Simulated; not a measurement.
# Work function of AlCo(110) against the slab's thickness (PBEsol, PAW set soft_1)

How thick must a slab of AlCo(110) be for a steady work function?

All values are computed: unnamed code, PBEsol, plane waves, PAW set soft_1, scalar-relativistic unless marked; slabs or sheets with vacuum, the vacuum level from the planar mean of the electrostatic potential. 1×1 cells on a fixed bulk lattice, outer layers relaxed.

| atoms in the cell | thickness (Å) | work function (eV) |
| --- | --- | --- |
| 8 | 6.2 | 4.95 |
| 12 | ? | ? |
| 16 | 14.2 | 4.94 |
| 20 | 18.2 | 4.93 |
| 24 | 22.2 | 4.94 |

**Fit.** The shown values lie within 0.01 eV of their mean, 4.94 eV, with no steady drift. The mean serves as the estimate. So the thinnest slabs already hold the value to a few hundredths of an eV.

**The withheld row.** The prediction is the mean = 4.94 eV. The run gave thickness 10.2 Å, work function 4.94 eV. The miss in work function is +0.00 eV, within the scatter of the fitted rows.

The k-mesh adds scatter of its own.

Wall times in the study that this comes from, which may hold more runs than are used here (PBEsol, spin-polarised, AlCo, cutoff 420 eV), on shared hosts:

| run | atoms | k-mesh | hardware | wall time |
| --- | --- | --- | --- | --- |
| relaxation of atoms | 8 | 10×8×1 | 4 threads of Intel Xeon at 2.50GHz (Skylake/Cascade Lake) | 4.2 min |
| SCF, states at listed k-points and DOS | 8 | 14×10×1 | 4 threads of Intel Xeon at 2.50GHz (Skylake/Cascade Lake) | 1.8 min |
| relaxation of atoms | 12 | 10×8×1 | 4 threads of Arm Neoverse V1 | 2.9 min |
| SCF, states at listed k-points and DOS | 12 | 14×10×1 | 4 threads of Arm Neoverse V1 | 1.8 min |
| relaxation of atoms | 16 | 10×8×1 | 4 threads of Intel Xeon at 2.50GHz (Skylake/Cascade Lake) | 8.1 min |
| SCF, states at listed k-points and DOS | 16 | 14×10×1 | 4 threads of Intel Xeon at 2.50GHz (Skylake/Cascade Lake) | 5.1 min |
| relaxation of atoms | 20 | 10×8×1 | 4 threads of Intel Xeon at 2.50GHz (Skylake/Cascade Lake) | 17 min |
| SCF, states at listed k-points and DOS | 20 | 14×10×1 | 4 threads of Intel Xeon at 2.50GHz (Skylake/Cascade Lake) | 9.9 min |
| relaxation of atoms | 24 | 10×8×1 | 4 threads of Intel Xeon Platinum 8581C at 2.10GHz (Emerald Rapids) | 6 min |
| SCF, states at listed k-points and DOS | 24 | 14×10×1 | 4 threads of Intel Xeon Platinum 8581C at 2.10GHz (Emerald Rapids) | 3.8 min |
